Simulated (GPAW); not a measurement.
An input for GPAW 26.7.0 (RbCl (Fm-3m)):

```python
import json
import numpy as np
from gpaw.mpi import world
from gpaw.response.g0w0 import G0W0

gw = G0W0('full.gpw',
    filename='gw',
    kpts=[0],
    bands=(6, 10),
    ecut=105,
    nbands=173,
    integrate_gamma='WS',
    ppa=True)
gw.calculate()
res = {mode: {k: v for k, v in r.items() if k != 'sigma_eskwn'}
       for mode, r in gw.all_results.items()}

if world.rank == 0:
    with open('result.json', 'w') as f:
        json.dump(res, f, default=lambda x: x.tolist())
```

```sh
mpirun -n 8 gpaw python run.py
```

The stored states that it reads are on a 6×6×6 mesh. The structure is cubic, space group Fm-3m (No. 225). The conventional cell has a = 6.579 Å, b = 6.579 Å, c = 6.579 Å, α = 90.00°, β = 90.00°, γ = 90.00°. Rb has 6 Cl at 3.29 Å nearest. Cl has 6 Rb at 3.29 Å nearest. Farther neighbours and most contacts between anions are not listed.

How long will it take on 8 MPI ranks of Intel Xeon 6975P-C (Granite Rapids), shared host, and how much memory?

It took 1.8 min; on shared hardware allow 55 s to 3.7 min. Peak host memory was 2.2 GiB.

The screening grows as filled bands × empty bands × pairs of k points, times the square of the screening basis for the matrix.

[Paths, hosts, dates, memory and timing lines, banners, echoed tables and standing remarks are left out of the program output.]

[Logs are printed without paths, hosts, clocks, repeated set-up lines and the standing remarks that a program may print on its own settings, such as how far it seeks lower states.]

[Runs of the session that timed out or met a known fault of the program may be left out.]

[Hosts, paths, dates, database ids (printed as entryN), source tags and the programs' standing remarks are cut or masked in the printed files.]
